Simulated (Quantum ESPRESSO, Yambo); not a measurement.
CaO (Lime), treated twice.

It takes space group Fm-3m (No. 225, cubic). Conventional cell: a = 4.813 Å, b = 4.813 Å, c = 4.813 Å, α = 90.00°, β = 90.00°, γ = 90.00°. Nearest to Ca lie 6 O at 2.41 Å. Nearest to O lie 6 Ca at 2.41 Å. Farther neighbours and most contacts between anions are not listed.

```cif
data_structure
_symmetry_space_group_name_H-M 'P 1'
_symmetry_Int_Tables_number 1
_cell_length_a 3.4033
_cell_length_b 3.4033
_cell_length_c 3.4033
_cell_angle_alpha 60.000
_cell_angle_beta 60.000
_cell_angle_gamma 60.000
_cell_volume 27.87
loop_
_atom_site_label
_atom_site_type_symbol
_atom_site_fract_x
_atom_site_fract_y
_atom_site_fract_z
_atom_site_occupancy
Ca1 Ca 0.00000 0.00000 0.00000 1
O2 O 0.50000 0.50000 0.50000 1
```

The cell and positions come from the Crystallography Open Database and are kept as given unless a step says otherwise.

The first (Yambo, G0W0 on PBE, norm-conserving files, 6×6×6 mesh, 142 bands, screening to 231.3 eV, Godby-Needs plasmon pole) moved the gap on the mesh from 3.66 eV to 5.81 eV.

Question: What gap does the second give (Yambo, one-shot Hartree-Fock on PBE, norm-conserving files, 6×6×6 mesh, 142 bands, static)?

14.32 eV, that is +8.51 eV from the first. Without screening, exchange opens the gap far too much.

Measured cost of this study's runs, whether or not they are used above (CaO, 2 atoms, cutoff 72 Ry), all on 4 MPI ranks of Arm Neoverse V2, shared host:

| program | run | level | k-mesh | bands | screening cutoff | frequencies | wall time |
| --- | --- | --- | --- | --- | --- | --- | --- |
| Quantum ESPRESSO's pw.x | SCF | PBE | 8×8×8 | – | – | – | 3.9 s |
| Quantum ESPRESSO's pw.x | states at fixed density | PBE | 6×6×6 | 336 | – | – | 37 s |

Each time is that of one step. Some steps read the files of earlier runs, which need not all be listed here.

[Paths, hosts, dates, memory and timing lines, banners, echoed tables and standing remarks are left out of the program output.]

[Logs are printed without paths, hosts, clocks, repeated set-up lines and the standing remarks that a program may print on its own settings, such as how far it seeks lower states.]

[Runs of the session that timed out or met a known fault of the program may be left out.]

[Hosts, paths, dates, database ids (printed as entryN), source tags and the programs' standing remarks are cut or masked in the printed files.]

[This study's Quantum ESPRESSO runs used version 7.5.]
